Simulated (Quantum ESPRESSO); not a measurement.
# NaF (Villiaumite): modes at Γ and the response to a field

Aim: the zone-centre modes of NaF (Villiaumite).

Main program and level: Quantum ESPRESSO 7.5; DFT LDA, scalar-relativistic, plane waves, PseudoDojo norm-conserving pseudopotentials.

The database entry behind the starting cell differs from later determinations by our own check (0.1 to 0.3 % short, probably kX units), so it need not match the best structure at ambient conditions.

## (1) The structure

Symmetry: Fm-3m, No. 225, cubic system. Conventional cell: a = 4.620 Å, b = 4.620 Å, c = 4.620 Å, α = 90.00°, β = 90.00°, γ = 90.00°. Na has 6 F at 2.31 Å nearest. Nearest to F lie 6 Na at 2.31 Å. Farther neighbours and most contacts between anions are not listed.

## (2) A probe with smearing

A cheap run with smearing and empty bands tells whether the crystal has a gap, which decides between fixed occupations and smearing later on.

probe.in

```
 &control
    calculation='scf',
    prefix='x',
    outdir='./tmp',
    pseudo_dir='./pseudo',
    tprnfor=.true.,
    tstress=.true.,
    verbosity='high',
 /
 &system
    ibrav=0,
    nat=2,
    ntyp=2,
    ecutwfc=88.0,
    occupations='smearing',
    smearing='gaussian',
    degauss=0.01,
 /
 &electrons
    conv_thr=1.0d-07,
    mixing_beta=0.7,
    electron_maxstep=100,
 /
ATOMIC_SPECIES
 Na     22.9898  Na.upf
 F      18.9984  F.upf
CELL_PARAMETERS angstrom
     0.000000000    2.310000000    2.310000000
     2.310000000    0.000000000    2.310000000
     2.310000000    2.310000000    0.000000000
ATOMIC_POSITIONS crystal
 Na     0.000000000   0.000000000   0.000000000
 F      0.500000000   0.500000000   0.500000000
K_POINTS automatic
 6 6 6 0 0 0
```

On the command line:

```
OMP_NUM_THREADS=1 mpirun -n 4 pw.x -nk 4 -in probe.in > probe.out
```

What it wrote:

```text
[banners, grids, parts of the stress and lines that vanish by symmetry left out]
Program PWSCF v.7.5
     Message from routine setup:
     using ibrav=0 with symmetry is DISCOURAGED, use correct ibrav instead
[...]
kinetic-energy cutoff     =      88.0000  Ry
     charge density cutoff     =     352.0000  Ry
     scf convergence threshold =      1.0E-07
[...]
Exchange-correlation= SLA  PW   NOGX NOGC
                           (   1   4   0   0   0   0   0)
[...]
48 Sym. Ops., with inversion, found
[...]
(     0          1          0      )
                  (     0          0          1      )
[...]
( -0.0000000  1.0000000  0.0000000 )
                  ( -0.0000000  0.0000000  1.0000000 )
[...]
(     1          0         -1      )
                  (     0          0         -1      )
[...]
(  0.0000000 -1.0000000 -0.0000000 )
[...]
(    -1          1          0      )
                  (     0          1         -1      )
[...]
( -1.0000000  0.0000000 -0.0000000 )
                  ( -0.0000000  1.0000000 -0.0000000 )
[...]
number of k points=    16  Gaussian smearing, width (Ry)=  0.0100
[...]
End of self-consistent calculation
[...]
the Fermi energy is     4.8642 ev
!    total energy              =    -140.61532340 Ry
[...]
convergence has been achieved in   7 iterations
[...]
atom    1 type  1   force =     0.00000000   -0.00000000   -0.00000000
     atom    2 type  2   force =     0.00000000    0.00000000    0.00000000
[...]
Total force =     0.000000     Total SCF correction =     0.000000
[...]
total   stress  (Ry/bohr**3)                   (kbar)     P=      -39.55
[...]
XML data file, charge density, pseudopotentials, collected wavefunctions

   JOB DONE.
```

It took 3.2 s on 4 MPI ranks of Intel Xeon Platinum 8259CL at 2.50GHz (Skylake/Cascade Lake), shared host; 12 s of CPU time.

Read from the output:

- volume per atom: 12.33 Å³
- pressure: -3.955 GPa
- gap on the k-mesh: 6.040 eV

A gap of 6.0 eV opens on this mesh, so the crystal is taken as an insulator; the start stands at -4.0 GPa.

## (3) Relaxation

The relaxation runs at a cutoff a fifth above that of the response, since stress converges more slowly with the basis than frequencies do. Forces and stress are brought to rest with tight thresholds.

relax.in

```
 &control
    calculation='vc-relax',
    prefix='x',
    outdir='./tmp',
    pseudo_dir='./pseudo',
    tprnfor=.true.,
    tstress=.true.,
    forc_conv_thr=2.0d-05,
    etot_conv_thr=1.0d-07,
    nstep=40,
 /
 &system
    ibrav=0,
    nat=2,
    ntyp=2,
    ecutwfc=106,
    occupations='fixed',
    nbnd=10,
 /
 &electrons
    conv_thr=1.0d-11,
    mixing_beta=0.7,
    electron_maxstep=100,
 /
 &ions
 /
 &cell
    press_conv_thr=0.2,
 /
ATOMIC_SPECIES
 Na     22.9898  Na.upf
 F      18.9984  F.upf
CELL_PARAMETERS angstrom
     0.000000000    2.310000000    2.310000000
     2.310000000    0.000000000    2.310000000
     2.310000000    2.310000000    0.000000000
ATOMIC_POSITIONS crystal
 Na     0.000000000   0.000000000   0.000000000
 F      0.500000000   0.500000000   0.500000000
K_POINTS automatic
 8 8 8 0 0 0
```

On the command line:

```
OMP_NUM_THREADS=1 mpirun -n 4 pw.x -nk 4 -in relax.in > relax.out
```

What it wrote:

```text
[banners, grids, parts of the stress and lines that vanish by symmetry left out]
[banner, memory and clock lines left out]
Program PWSCF v.7.5

[...]
kinetic-energy cutoff     =     106.0000  Ry
     charge density cutoff     =     424.0000  Ry
     scf convergence threshold =      1.0E-11
[...]
energy convergence thresh.=      1.0E-07
     force convergence thresh. =      2.0E-05
     press convergence thresh. =      2.0E-01
     Exchange-correlation= SLA  PW   NOGX NOGC
                           (   1   4   0   0   0   0   0)
[...]
48 Sym. Ops., with inversion, found
[...]
number of k points=    29
[...]
End of self-consistent calculation
[...]
highest occupied, lowest unoccupied level (ev):     0.5591    6.5991
!    total energy              =    -140.61537029 Ry
[...]
convergence has been achieved in  10 iterations
[...]
atom    1 type  1   force =    -0.00000000    0.00000000   -0.00000000
     atom    2 type  2   force =     0.00000000   -0.00000000    0.00000000
     Total force =     0.000000     Total SCF correction =     0.000000
[...]
total   stress  (Ry/bohr**3)                   (kbar)     P=      -39.57
[...]
number of bfgs steps    =   0
[...]
CELL_PARAMETERS (angstrom)
[...]
ATOMIC_POSITIONS (crystal)
Na               0.0000000000       -0.0000000000        0.0000000000
F                0.5000000000        0.5000000000        0.5000000000
[...]
New effective cutoffs (rho, wfc):  428.38  107.42
[...]
End of self-consistent calculation
[...]
highest occupied, lowest unoccupied level (ev):     0.7107    6.8608
!    total energy              =    -140.61616761 Ry
[...]
convergence has been achieved in   7 iterations
[...]
atom    1 type  1   force =    -0.00000000    0.00000000    0.00000000
     atom    2 type  2   force =    -0.00000000    0.00000000    0.00000000
     Total force =     0.000000     Total SCF correction =     0.000000
[...]
total   stress  (Ry/bohr**3)                   (kbar)     P=      -30.61
[...]
number of bfgs steps    =   1
[...]
CELL_PARAMETERS (angstrom)
[...]
ATOMIC_POSITIONS (crystal)
Na               0.0000000000       -0.0000000000       -0.0000000000
F                0.5000000000        0.5000000000        0.5000000000
[...]
New effective cutoffs (rho, wfc):  437.22  109.64
[...]
End of self-consistent calculation
[...]
highest occupied, lowest unoccupied level (ev):     0.9482    7.2707
!    total energy              =    -140.61694158 Ry
[...]
convergence has been achieved in   8 iterations
[...]
atom    1 type  1   force =    -0.00000000   -0.00000000    0.00000000
     atom    2 type  2   force =     0.00000000   -0.00000000   -0.00000000
     Total force =     0.000000     Total SCF correction =     0.000000
[...]
total   stress  (Ry/bohr**3)                   (kbar)     P=      -15.24
[...]
number of bfgs steps    =   2
[...]
CELL_PARAMETERS (angstrom)
[...]
ATOMIC_POSITIONS (crystal)
[...]
New effective cutoffs (rho, wfc):  445.88  111.81
[...]
End of self-consistent calculation
[...]
highest occupied, lowest unoccupied level (ev):     1.1860    7.6812
!    total energy              =    -140.61715791 Ry
[...]
convergence has been achieved in   8 iterations
[...]
atom    1 type  1   force =     0.00000000   -0.00000000    0.00000000
     atom    2 type  2   force =     0.00000000   -0.00000000   -0.00000000
     Total force =     0.000000     Total SCF correction =     0.000000
[...]
total   stress  (Ry/bohr**3)                   (kbar)     P=        1.84
[...]
number of bfgs steps    =   3
[...]
CELL_PARAMETERS (angstrom)
[...]
ATOMIC_POSITIONS (crystal)
[...]
New effective cutoffs (rho, wfc):  444.95  111.58
[...]
End of self-consistent calculation
[...]
highest occupied, lowest unoccupied level (ev):     1.1602    7.6368
!    total energy              =    -140.61716077 Ry
[...]
convergence has been achieved in   7 iterations
[...]
atom    1 type  1   force =     0.00000000   -0.00000000   -0.00000000
     atom    2 type  2   force =    -0.00000000    0.00000000    0.00000000
     Total force =     0.000000     Total SCF correction =     0.000000
[...]
total   stress  (Ry/bohr**3)                   (kbar)     P=       -0.09
[...]
number of bfgs steps    =   4
[...]
CELL_PARAMETERS (angstrom)
[...]
ATOMIC_POSITIONS (crystal)
[...]
New effective cutoffs (rho, wfc):  445.00  111.59
[...]
End of self-consistent calculation
[...]
highest occupied, lowest unoccupied level (ev):     1.1614    7.6389
!    total energy              =    -140.61716077 Ry
[...]
convergence has been achieved in   4 iterations
[...]
atom    1 type  1   force =    -0.00000000    0.00000000   -0.00000000
     atom    2 type  2   force =     0.00000000    0.00000000   -0.00000000
     Total force =     0.000000     Total SCF correction =     0.000000
[...]
total   stress  (Ry/bohr**3)                   (kbar)     P=       -0.00
[...]
bfgs converged in   6 scf cycles and   5 bfgs steps
[...]
End of BFGS Geometry Optimization
     Final enthalpy           =    -140.6171607738 Ry
     File ./tmp/x.bfgs deleted, as requested
[...]
CELL_PARAMETERS (angstrom)
[...]
ATOMIC_POSITIONS (crystal)
Na               0.0000000000        0.0000000000       -0.0000000000
F                0.5000000000        0.5000000000        0.5000000000
[...]
Final scf calculation at the relaxed structure.
[...]
kinetic-energy cutoff     =     106.0000  Ry
     charge density cutoff     =     424.0000  Ry
     scf convergence threshold =      1.0E-13
[...]
press convergence thresh. =      2.0E-01
     Exchange-correlation= SLA  PW   NOGX NOGC
                           (   1   4   0   0   0   0   0)
[...]
48 Sym. Ops., with inversion, found
[...]
number of k points=    29
[...]
End of self-consistent calculation
[...]
highest occupied, lowest unoccupied level (ev):     1.1614    7.6389
!    total energy              =    -140.61715873 Ry
[...]
convergence has been achieved in  13 iterations
[...]
atom    1 type  1   force =    -0.00000000    0.00000000    0.00000000
     atom    2 type  2   force =     0.00000000    0.00000000    0.00000000
     Total force =     0.000000     Total SCF correction =     0.000000
[...]
total   stress  (Ry/bohr**3)                   (kbar)     P=       -0.02
[...]
XML data file, charge density, pseudopotentials, collected wavefunctions
```

The job ended after 32 s (4 MPI ranks; 2.1 min of CPU time).

Step by step:

```
step  energy less that of the first step (eV)  largest force (eV/Å)  pressure (GPa)  volume (Å³)
   1                                   0.0000                0.0000           -3.96        24.65
   2                                  -0.0108                0.0000           -3.06        24.16
   3                                  -0.0214                0.0000           -1.52        23.43
   4                                  -0.0243                0.0000            0.18        22.75
   5                                  -0.0244                0.0000           -0.01        22.82
   6                                  -0.0244                0.0000            0.00        22.82
   7                                  -0.0243                0.0000            0.00        22.82
```

```
conventional cell, symmetrised  before  after  change
                         a (Å)   4.620  4.502  -2.5 %
                         b (Å)   4.620  4.502  -2.5 %
                         c (Å)   4.620  4.502  -2.5 %
              volume (Å³/atom)   12.33  11.41  -7.4 %
```

Final coordinates:

```xyz
2
Lattice="0.0000 2.2512 2.2512 2.2512 0.0000 2.2512 2.2512 2.2512 0.0000" Properties=species:S:1:pos:R:3 pbc="T T T"
Na    0.0000    0.0000    0.0000
F     2.2512    2.2512    2.2512
```

The last row of the table of steps is pw.x's closing run on a basis chosen anew for the final cell, so its energy can jump.

This step gave:

```yaml
volume_per_atom: 11.41 Å³
pressure: -0.002 GPa
gap_on_the_k_mesh: 6.477 eV
```

The volume changes by -7.4 % from the cell with which this run began.

## (4) Self-consistent run for the response

The response is built on this ground state, so it is converged far tighter than an energy would need. With a gap, occupations are fixed, which also allows the response to an electric field.

scf.in

```
 &control
    calculation='scf',
    prefix='x',
    outdir='./tmp',
    pseudo_dir='./pseudo',
    tprnfor=.true.,
    tstress=.true.,
 /
 &system
    ibrav=0,
    nat=2,
    ntyp=2,
    ecutwfc=88.0,
    occupations='fixed',
    nbnd=10,
 /
 &electrons
    conv_thr=1.0d-12,
    mixing_beta=0.7,
    electron_maxstep=100,
 /
ATOMIC_SPECIES
 Na     22.9898  Na.upf
 F      18.9984  F.upf
CELL_PARAMETERS angstrom
     0.000000000    2.251222388    2.251222388
     2.251222388    0.000000000    2.251222388
     2.251222388    2.251222388    0.000000000
ATOMIC_POSITIONS crystal
 Na     0.000000000   0.000000000   0.000000000
 F      0.500000000   0.500000000   0.500000000
K_POINTS automatic
 8 8 8 0 0 0
```

On the command line:

```
OMP_NUM_THREADS=1 mpirun -n 4 pw.x -nk 4 -in scf.in > scf.out
```

What it wrote:

```text
[banners, grids, parts of the stress and lines that vanish by symmetry left out]
[banner, memory and clock lines left out]
Program PWSCF v.7.5

[...]
kinetic-energy cutoff     =      88.0000  Ry
     charge density cutoff     =     352.0000  Ry
     scf convergence threshold =      1.0E-12
[...]
Exchange-correlation= SLA  PW   NOGX NOGC
                           (   1   4   0   0   0   0   0)
[...]
48 Sym. Ops., with inversion, found
[...]
number of k points=    29
[...]
End of self-consistent calculation
[...]
highest occupied, lowest unoccupied level (ev):     1.1614    7.6390
!    total energy              =    -140.61711208 Ry
[...]
convergence has been achieved in  10 iterations
[...]
atom    1 type  1   force =     0.00000000   -0.00000000   -0.00000000
     atom    2 type  2   force =     0.00000000    0.00000000    0.00000000
     Total force =     0.000000     Total SCF correction =     0.000000
[...]
total   stress  (Ry/bohr**3)                   (kbar)     P=       -0.03
[...]
XML data file, charge density, pseudopotentials, collected wavefunctions
```

Elapsed: 4 s, on 4 MPI ranks; 15 s of CPU time.

This step gave:

- pressure: -0.003000 GPa
- gap on the k-mesh: 6.478 eV

The cell stands at -0.0030 GPa, close enough for phonons.

[end of part 1 of 2]

[Host names and launcher messages were left out of these logs when they were recorded.]

[Logs are printed without paths, hosts, clocks, repeated set-up lines and the standing remarks that a program may print on its own settings, such as how far it seeks lower states.]

[Hosts, paths, dates, database ids (printed as entryN), source tags and the programs' standing remarks are cut or masked in the printed files.]
